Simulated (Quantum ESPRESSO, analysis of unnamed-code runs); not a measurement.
**Vibrations at H_P in BP (F-43m) from displaced atoms (Quantum ESPRESSO)**

Aim: the highest vibrational modes at H_P in BP (F-43m), charge 0, from forces under small displacements. Model: a cell of 54 host atoms with 1 P taken out and 1 H put in.

Method: Quantum ESPRESSO plane-wave DFT, PBE, JTH 2.0 PBE potentials; relaxation and finite-displacement force constants of a defect supercell, in Quantum ESPRESSO 7.5.

## Step 1: Starting point

The cell holds 54 atoms: 27 B, 26 P and 1 H. Cell: a = 9.646 Å, b = 9.646 Å, c = 9.646 Å, α = 60.0°, β = 60.0°, γ = 60.0°. It derives from BP. Nearest the centre at fractional (0.250, 0.583, 0.583): H10 at 0.01 Å, B17 at 1.94 Å, B29 at 1.96 Å, B33 at 1.96 Å, B35 at 1.98 Å, P16 at 3.20 Å, P26 at 3.20 Å, P6 at 3.21 Å.

The host's cell was relaxed beforehand at this level; the supercell's shortest repeat is 9.6 Å, and it is sampled at the zone centre.

## Step 2: Relaxation

Harmonic modes want a structure without forces; the start is slightly displaced and has no symmetry.

Contents of pw.in:

```
&CONTROL
  calculation = 'relax'
  prefix = 'pwscf'
  outdir = './tmp'
  pseudo_dir = './pseudo'
  tprnfor = .true.
  disk_io = 'low'
  nstep = 90
  forc_conv_thr = 0.00047
  etot_conv_thr = 0.0001
/
&SYSTEM
  ibrav = 0
  nat = 54
  ntyp = 3
  ecutwfc = 40
  ecutrho = 240
  nbnd = 114
  occupations = 'smearing'
  smearing = 'fd'
  degauss = 0.00073499
  nosym = .true.
/
&ELECTRONS
  conv_thr = 5d-08
  electron_maxstep = 100
  mixing_beta = 0.5
/
&IONS
  ion_dynamics = 'bfgs'
/
ATOMIC_SPECIES
B     10.8100 B.GGA_PBE-JTH.UPF
P     30.9738 P.GGA_PBE-JTH.UPF
H      1.0080 H.GGA_PBE-JTH.UPF
CELL_PARAMETERS angstrom
   0.0000000000    6.8207983524    6.8207983524
   6.8207983524    0.0000000000    6.8207983524
   6.8207983524    6.8207983524    0.0000000000
ATOMIC_POSITIONS crystal
B      0.0000257054   -0.0006285773    0.0006312826
P      0.2493889364    0.2484302780    0.2496111715
B      0.0008663192   -0.0019487581    0.3354143566
P      0.2516133052    0.2491715450    0.5827972672
B     -0.0011711981    0.0011068687    0.6657916203
P      0.2472542069    0.2517394247    0.9164563222
B     -0.0013525360    0.3306356066   -0.0014833587
P      0.2491631211    0.5847667649    0.2480495663
B     -0.0031452789    0.3309438649    0.3360675219
H      0.2506635964    0.5829189211    0.5825630758
B      0.0000812186    0.3311001986    0.6655347941
P      0.2511679731    0.5803894655    0.9178317752
B      0.0003665016    0.6650167366    0.0015784097
P      0.2503144220    0.9164925108    0.2499285059
B      0.0029248990    0.6667300325    0.3305758786
P      0.2527774037    0.9141517411    0.5824458463
B      0.0037431249    0.6645998699    0.6673227700
P      0.2520347633    0.9159001337    0.9147957762
B      0.3342186862   -0.0010316348    0.0006164734
P      0.5834384670    0.2484089796    0.2530584020
B      0.3327404653    0.0008727511    0.3329073157
P      0.5837860263    0.2491158415    0.5816066658
B      0.3321490112   -0.0017263220    0.6703695107
P      0.5827276044    0.2462240869    0.9186950372
B      0.3351178362    0.3343132025   -0.0019984520
P      0.5818102053    0.5840459054    0.2508035346
B      0.3348130353    0.3309123377    0.3352041102
P      0.5839221563    0.5824789173    0.5835199088
B      0.3323125902    0.3343287389    0.6652374023
P      0.5858214557    0.5822814545    0.9167430412
B      0.3337211051    0.6655314687    0.0010821024
P      0.5828119755    0.9184709733    0.2505094834
B      0.3332776608    0.6630097149    0.3341514094
P      0.5842469996    0.9137739191    0.5817500749
B      0.3347066850    0.6634642259    0.6702298851
P      0.5847873722    0.9162968409    0.9156643431
B      0.6674066153    0.0008048771   -0.0011928215
P      0.9148713144    0.2516212202    0.2495221378
B      0.6657540913    0.0014840021    0.3319269325
P      0.9188908591    0.2481996859    0.5832468673
B      0.6657881647    0.0006176605    0.6662454051
P      0.9180182445    0.2494463635    0.9128269473
B      0.6680181350    0.3281419263    0.0005103559
P      0.9157614452    0.5859516778    0.2490458416
B      0.6662063422    0.3365407309    0.3304139180
P      0.9147078472    0.5846897682    0.5851474375
B      0.6669781787    0.3354377851    0.6642106425
P      0.9163350396    0.5819203779    0.9168857181
B      0.6673323702    0.6687654547   -0.0034756205
P      0.9179128556    0.9154497806    0.2508780234
B      0.6664549838    0.6656463140    0.3328265843
P      0.9159154925    0.9167582662    0.5832592371
B      0.6691140924    0.6678567716    0.6624448608
P      0.9166165982    0.9174585684    0.9143986184
K_POINTS gamma
```

Started as:

```
$ OMP_NUM_THREADS=1 mpirun -n 4 pw.x -in pw.in > pw.out
```

Log:

```text
[shortened: banners, details of potentials and solvers, and blank lines are left out]
     file B.GGA_PBE-JTH.UPF: wavefunction(s)  2S 0S 2P 0P renormalized
     file P.GGA_PBE-JTH.UPF: wavefunction(s)  0S 0P renormalized
     file H.GGA_PBE-JTH.UPF: wavefunction(s)  1S 0S 0P renormalized
     gamma-point specific algorithms are used
     bravais-lattice index     =            0
     lattice parameter (alat)  =      18.2284  a.u.
     unit-cell volume          =    4282.8437 (a.u.)^3
     number of atoms/cell      =           54
     number of atomic types    =            3
     number of electrons       =       212.00
     number of Kohn-Sham states=          114
     kinetic-energy cutoff     =      40.0000  Ry
     charge density cutoff     =     240.0000  Ry
     scf convergence threshold =      5.0E-08
     mixing beta               =       0.5000
     number of iterations used =            8  plain     mixing
     energy convergence thresh.=      1.0E-04
     force convergence thresh. =      4.7E-04
     Exchange-correlation= SLA PW PBX PBC
                           (   1   4   3   4   0   0   0)
     nstep                     =           90
     crystal axes: (cart. coord. in units of alat)
               a(1) = (   0.000000   0.707107   0.707107 )
               a(2) = (   0.707107   0.000000   0.707107 )
               a(3) = (   0.707107   0.707107   0.000000 )
     PseudoPot. # 1 for B  read from file:
     B.GGA_PBE-JTH.UPF
     Pseudo is Projector augmented-wave + core cor, Zval =  3.0
     Shape of augmentation charge: SINC**2
     PseudoPot. # 2 for P  read from file:
     P.GGA_PBE-JTH.UPF
     Pseudo is Projector augmented-wave + core cor, Zval =  5.0
     Shape of augmentation charge: SINC**2
     PseudoPot. # 3 for H  read from file:
     H.GGA_PBE-JTH.UPF
     Pseudo is Projector augmented-wave + core cor, Zval =  1.0
     Shape of augmentation charge: SINC**2
     atomic species   valence    mass     pseudopotential
     B                 3.00    10.81000     B ( 1.00)
     P                 5.00    30.97380     P ( 1.00)
     H                 1.00     1.00800     H ( 1.00)
     No symmetry found
     site n.     atom                  positions (alat units)
         1        B      tau(   1) = (   0.0000019   0.0004646  -0.0004263  )
         2        P      tau(   2) = (   0.3521685   0.3528464   0.3520113  )
         3        B      tau(   3) = (   0.2357958   0.2377863  -0.0007654  )
         4        P      tau(   4) = (   0.5882908   0.5900174   0.3541084  )
[...]
number of k points=     1  Fermi-Dirac smearing, width (Ry)=  0.0007
                       cart. coord. in units 2pi/alat
        k(    1) = (   0.0000000   0.0000000   0.0000000), wk =   2.0000000
     Dense  grid:   134182 G-vectors     FFT dimensions: (  90,  90,  90)
     Smooth grid:    73200 G-vectors     FFT dimensions: (  75,  75,  75)
     Check: negative core charge=   -0.000003
     starting charge     211.9882, renormalised to     212.0000
     Checking if some PAW data can be deallocated...
     Self-consistent Calculation
     iteration #  1     ecut=    40.00 Ry     beta= 0.50
     total energy              =   -1754.07159120 Ry
     estimated scf accuracy    <       4.22078069 Ry
     iteration #  2     ecut=    40.00 Ry     beta= 0.50
     total energy              =   -1754.26140809 Ry
     estimated scf accuracy    <       1.05236653 Ry
     iteration #  3     ecut=    40.00 Ry     beta= 0.50
     total energy              =   -1754.43282685 Ry
     estimated scf accuracy    <       1.43642664 Ry
[...]
estimated scf accuracy    <       0.04032458 Ry
[... 339 further cycles ...]
     iteration #  6     ecut=    40.00 Ry     beta= 0.50
     total energy              =   -1754.81330824 Ry
     estimated scf accuracy    <          3.7E-09 Ry
     iteration #  7     ecut=    40.00 Ry     beta= 0.50
     total energy              =   -1754.81330824 Ry
     estimated scf accuracy    <          1.1E-09 Ry
     iteration #  8     ecut=    40.00 Ry     beta= 0.50
     End of self-consistent calculation
          k = 0.0000 0.0000 0.0000 (  9099 PWs)   bands (ev):
    -6.4818  -4.6682  -4.6681  -4.6538  -4.6461  -4.6212  -4.6207  -4.5918
    -4.3606  -3.9803  -3.9798  -3.9570  -3.9565  -3.9198  -3.3078  -2.2312
    -2.1980  -2.1966  -2.1620  -2.1609  -2.1520  -2.1357  -2.1348  -2.1119
    -2.0974  -2.0965   0.5174   1.0135   1.0142   1.0259   1.0265   1.0418
[...]
the Fermi energy is     9.8419 ev
!    total energy              =   -1754.81330824 Ry
     total all-electron energy =     -1754.813308 Ry
     estimated scf accuracy    <          2.0E-10 Ry
     smearing contrib. (-TS)   =       0.00000000 Ry
     internal energy E=F+TS    =   -1754.81330824 Ry
     The total energy is F=E-TS. E is the sum of the following terms:
     one-electron contribution =     173.39358248 Ry
     hartree contribution      =      41.09767421 Ry
     xc contribution           =    -175.80400493 Ry
     ewald contribution        =    -540.63149078 Ry
     one-center paw contrib.   =   -1252.86906923 Ry
     convergence has been achieved in   8 iterations
     Forces acting on atoms (cartesian axes, Ry/au):
     atom    1 type  1   force =    -0.00032931    0.00012808    0.00007685
     atom    2 type  2   force =    -0.00008727    0.00011525   -0.00003644
     atom    3 type  1   force =    -0.00017535   -0.00032375   -0.00031283
     atom    4 type  2   force =     0.00011549   -0.00006602   -0.00003095
[...]
Total force =     0.002534     Total SCF correction =     0.000029
     Energy error            =      1.3E-05 Ry
     Gradient error          =      5.5E-04 Ry/Bohr
     number of scf cycles    =  34
     number of bfgs steps    =  33
     energy             old  =   -1754.8132951960 Ry
     energy             new  =   -1754.8133082408 Ry
     CASE: energy            _new < energy            _old
     new trust radius        =       0.0062185833 bohr
     new conv_thr            =       0.0000000005 Ry
ATOMIC_POSITIONS (crystal)
B                0.0002582078       -0.0004508809       -0.0002509855
P                0.2518834459        0.2490017242        0.2491467705
B                0.0016109833       -0.0010456273        0.3326393092
P                0.2505026163        0.2511698868        0.5817677335
[...]
Check: negative core charge=   -0.000003
     Self-consistent Calculation
     iteration #  1     ecut=    40.00 Ry     beta= 0.50
     total energy              =   -1754.81331693 Ry
     estimated scf accuracy    <       0.00000651 Ry
     iteration #  2     ecut=    40.00 Ry     beta= 0.50
     total energy              =   -1754.81331738 Ry
     estimated scf accuracy    <       0.00000130 Ry
     iteration #  3     ecut=    40.00 Ry     beta= 0.50
     total energy              =   -1754.81331749 Ry
     estimated scf accuracy    <       0.00000098 Ry
[...]
estimated scf accuracy    <       0.00000022 Ry
     iteration #  5     ecut=    40.00 Ry     beta= 0.50
     total energy              =   -1754.81331768 Ry
     estimated scf accuracy    <       0.00000003 Ry
     iteration #  6     ecut=    40.00 Ry     beta= 0.50
     total energy              =   -1754.81331769 Ry
     estimated scf accuracy    <          2.2E-09 Ry
     iteration #  7     ecut=    40.00 Ry     beta= 0.50
     End of self-consistent calculation
          k = 0.0000 0.0000 0.0000 (  9099 PWs)   bands (ev):
    -6.4819  -4.6684  -4.6683  -4.6540  -4.6462  -4.6212  -4.6207  -4.5919
    -4.3610  -3.9805  -3.9801  -3.9569  -3.9564  -3.9196  -3.3075  -2.2312
    -2.1978  -2.1965  -2.1621  -2.1612  -2.1518  -2.1357  -2.1351  -2.1126
    -2.0974  -2.0966   0.5177   1.0135   1.0142   1.0261   1.0267   1.0417
[...]
the Fermi energy is     9.8417 ev
!    total energy              =   -1754.81331769 Ry
     total all-electron energy =     -1754.813318 Ry
     estimated scf accuracy    <          4.6E-10 Ry
     smearing contrib. (-TS)   =       0.00000000 Ry
     internal energy E=F+TS    =   -1754.81331769 Ry
     The total energy is F=E-TS. E is the sum of the following terms:
     one-electron contribution =     173.38065067 Ry
     hartree contribution      =      41.10403570 Ry
     xc contribution           =    -175.80432656 Ry
     ewald contribution        =    -540.62456349 Ry
     one-center paw contrib.   =   -1252.86911401 Ry
     convergence has been achieved in   7 iterations
     Forces acting on atoms (cartesian axes, Ry/au):
     atom    1 type  1   force =    -0.00013214    0.00002585    0.00004646
     atom    2 type  2   force =    -0.00016706    0.00012109   -0.00001384
     atom    3 type  1   force =    -0.00013201   -0.00026135   -0.00028548
     atom    4 type  2   force =     0.00026866   -0.00017249   -0.00000223
[...]
Total force =     0.002031     Total SCF correction =     0.000046
     Energy error            =      9.4E-06 Ry
     Gradient error          =      4.0E-04 Ry/Bohr
     bfgs converged in  35 scf cycles and  34 bfgs steps
     (criteria: energy <  1.0E-04 Ry, force <  4.7E-04 Ry/Bohr)
     End of BFGS Geometry Optimization
     Final energy             =   -1754.8133176859 Ry
Begin final coordinates
ATOMIC_POSITIONS (crystal)
B                0.0002582078       -0.0004508809       -0.0002509855
P                0.2518834459        0.2490017242        0.2491467705
B                0.0016109833       -0.0010456273        0.3326393092
P                0.2505026163        0.2511698868        0.5817677335
[...]
End final coordinates
   JOB DONE.
```

Wall time 18 min (4 MPI ranks of Intel Xeon Platinum 8175M at 2.50GHz (Skylake/Cascade Lake), shared host); peak memory 0.51 GiB; 72 min of CPU time.

Step by step (22 of 35):

| step | energy less that of the first step (eV) |
| --- | --- |
| 0 | 0.0000 |
| 2 | -0.8695 |
| 3 | -0.9829 |
| 5 | -1.2045 |
| 6 | -1.3035 |
| 8 | -1.5249 |
| 10 | -1.9502 |
| 11 | -2.2172 |
| 13 | -2.4970 |
| 15 | -2.9879 |
| 16 | -3.2228 |
| 18 | -3.4762 |
| 19 | -3.5554 |
| 21 | -3.6138 |
| 23 | -3.6453 |
| 24 | -3.6490 |
| 26 | -3.6540 |
| 28 | -3.6567 |
| 29 | -3.6573 |
| 31 | -3.6580 |
| 32 | -3.6582 |
| 34 | -3.6585 |

The atoms that moved most (Å):

| atom | dx | dy | dz | length |
| --- | --- | --- | --- | --- |
| H10 | 0.502 | -0.502 | -0.514 | 0.876 |
| B29 | -0.179 | 0.193 | -0.165 | 0.311 |
| B33 | -0.161 | -0.168 | 0.198 | 0.305 |
| B35 | 0.154 | 0.140 | 0.185 | 0.278 |
| B17 | 0.048 | -0.076 | -0.061 | 0.109 |
| B41 | -0.029 | 0.030 | 0.024 | 0.048 |
| B49 | -0.017 | 0.043 | -0.001 | 0.047 |
| B9 | -0.013 | 0.009 | 0.043 | 0.046 |

First to last step the energy falls by 3.659 eV; the largest move, 0.88 Å, is that of H10.

## Step 3: Displaced atoms

Forces at +u and −u give one row of force constants by a central difference; the threshold is tighter, since small differences of forces are read.

5 atoms, the light atom and those nearest to it (H10, B17, P46, P48 and P52) are moved by ±0.015 Å along x, y and z, one at a time: 30 runs. The first:

Contents of pw.in:

```
&CONTROL
  calculation = 'scf'
  prefix = 'pwscf'
  outdir = './tmp'
  pseudo_dir = './pseudo'
  tprnfor = .true.
  disk_io = 'low'
/
&SYSTEM
  ibrav = 0
  nat = 54
  ntyp = 3
  ecutwfc = 40
  ecutrho = 240
  nbnd = 114
  occupations = 'smearing'
  smearing = 'fd'
  degauss = 0.00073499
  nosym = .true.
/
&ELECTRONS
  conv_thr = 1d-09
  electron_maxstep = 100
  mixing_beta = 0.5
  startingpot = 'file'
  startingwfc = 'file'
/
ATOMIC_SPECIES
B     10.8100 B.GGA_PBE-JTH.UPF
P     30.9738 P.GGA_PBE-JTH.UPF
H      1.0080 H.GGA_PBE-JTH.UPF
CELL_PARAMETERS angstrom
   0.0000000000    6.8207983524    6.8207983524
   6.8207983524    0.0000000000    6.8207983524
   6.8207983524    6.8207983524    0.0000000000
ATOMIC_POSITIONS crystal
B      0.0002582078   -0.0004508809   -0.0002509855
P      0.2518834459    0.2490017242    0.2491467705
[... 7 atom lines left out ...]
H      0.1383094735    0.6199367483    0.6213553590
[... 5 atom lines left out ...]
P      0.2506069680    0.9153361441    0.5816617122
B     -0.0098236076    0.6691848645    0.6698048368
[... 11 atom lines left out ...]
B      0.3474651789    0.2949247724    0.6783754227
[... 3 atom lines left out ...]
B      0.3473002584    0.6780546653    0.2955337805
[... 1 atom line left out ...]
B      0.3472451589    0.6779918119    0.6782654173
[... 18 atom lines left out ...]
P      0.9181256060    0.9159685173    0.9160509900
K_POINTS gamma
```

Log:

```text
[shortened: banners, details of potentials and solvers, and blank lines are left out]
[banner, memory and clock lines left out]
     file B.GGA_PBE-JTH.UPF: wavefunction(s)  2S 0S 2P 0P renormalized
     file P.GGA_PBE-JTH.UPF: wavefunction(s)  0S 0P renormalized
     file H.GGA_PBE-JTH.UPF: wavefunction(s)  1S 0S 0P renormalized
     gamma-point specific algorithms are used
     bravais-lattice index     =            0
     lattice parameter (alat)  =      18.2284  a.u.
     unit-cell volume          =    4282.8437 (a.u.)^3
     number of atoms/cell      =           54
     number of atomic types    =            3
     number of electrons       =       212.00
     number of Kohn-Sham states=          114
     kinetic-energy cutoff     =      40.0000  Ry
     charge density cutoff     =     240.0000  Ry
     scf convergence threshold =      1.0E-09
     mixing beta               =       0.5000
     number of iterations used =            8  plain     mixing
[...]
./tmp/pwscf.save/charge-density
     Checking if some PAW data can be deallocated...
     Self-consistent Calculation
     iteration #  1     ecut=    40.00 Ry     beta= 0.50
     total energy              =   -1754.81308482 Ry
     estimated scf accuracy    <       0.00065336 Ry
     iteration #  2     ecut=    40.00 Ry     beta= 0.50
[...]
total energy              =   -1754.81323717 Ry
     estimated scf accuracy    <          1.9E-09 Ry
     iteration # 10     ecut=    40.00 Ry     beta= 0.50
[...]
k = 0.0000 0.0000 0.0000 (  9099 PWs)   bands (ev):
    -6.4822  -4.6686  -4.6684  -4.6542  -4.6465  -4.6214  -4.6209  -4.5923
[...]
the Fermi energy is     9.8419 ev
!    total energy              =   -1754.81323717 Ry
[...]
estimated scf accuracy    <          3.1E-10 Ry
[...]
convergence has been achieved in  10 iterations
     Forces acting on atoms (cartesian axes, Ry/au):
     atom    1 type  1   force =    -0.00018148    0.00004229    0.00006276
[...]
Total force =     0.012095     Total SCF correction =     0.000033
```

It took 35 s on 4 MPI ranks; peak memory 0.52 GiB; 2.3 min of CPU time.

Force on H10 when it is itself moved (eV/Å):

| move | Fx | Fy | Fz |
| --- | --- | --- | --- |
| −x | 0.1579 | -0.1099 | -0.0997 |
| +x | -0.1507 | 0.1124 | 0.1210 |
| −y | -0.1096 | 0.1530 | 0.1208 |
| +y | 0.1127 | -0.1547 | -0.0995 |
| −z | -0.1088 | 0.1113 | 0.1608 |
| +z | 0.1120 | -0.1090 | -0.1438 |

The 30 runs took 18 min together.

## Step 4: The modes

The force constants among the moved atoms are symmetrised, corrected on the diagonal by the sum over all atoms, weighted by the masses and diagonalised.

Frequencies (cm⁻¹): 311, 311, 358, 422, 422, 423, 456, 456, 456, 575, 720, 721, 938, 939, 2700.

The highest, neighbours within 1.3 cm⁻¹ together:

| mode (cm⁻¹) | modes | mostly on | share |
| --- | --- | --- | --- |
| 2700 | 1 | H10 | 0.92 |
| 938 | 2 | H10 | 0.76 |
| 720 | 2 | B17 | 0.58 |
| 575 | 1 | B17 | 0.58 |
| 456 | 3 | 3 P atoms | 1.00 |
| 423 | 3 | 3 P atoms | 0.99 |

With one mass changed (modes that lie mostly on that atom and can be followed):

| atom | new mass (u) | mode (cm⁻¹) | with the new mass (cm⁻¹) | old over new |
| --- | --- | --- | --- | --- |
| H10 | 2.014 | 2700 | 1986 | 1.360 |

## Step 5: Outcome

* atoms displaced: 5
* highest modes: 2700, 938 (2 modes), 720 (2 modes), 575 cm⁻¹
* highest mode lies on: H10, share 0.92

**Reading.** The highest mode lies at 2700 cm⁻¹, with a share of 0.92 on H10. In the relaxed cell the nearest neighbours of H10 are B17 at 1.18 Å, P46 at 2.55 Å and P48 at 2.55 Å. Whether the electrons beyond those of H⁺ bind to the hydrogen or fill the cell's lowest conduction state wasn't tested here. A mass of 2.01 u on H10 moves the 2700 cm⁻¹ mode to 1986 cm⁻¹, a ratio of 1.360 against 1.414 for the atom alone on a fixed wall. The host's spectrum isn't part of this session; modes inside it are discrete here only because the other atoms are held. The runs told in this session's steps took 36 min of wall time together, on 4 MPI ranks. Limits: harmonic modes at zero temperature, one cell at the zone centre, and PBE's own bond lengths, which move frequencies by a few per cent; hydrogen in a bridge or a short hydrogen bond is strongly anharmonic, and modes on the outer displaced atoms depend on the cut.

[Logs are printed without paths, hosts, clocks, repeated set-up lines and the standing remarks that a program may print on its own settings, such as how far it seeks lower states.]

[Hosts, paths, dates, database ids (printed as entryN), source tags and the programs' standing remarks are cut or masked in the printed files.]
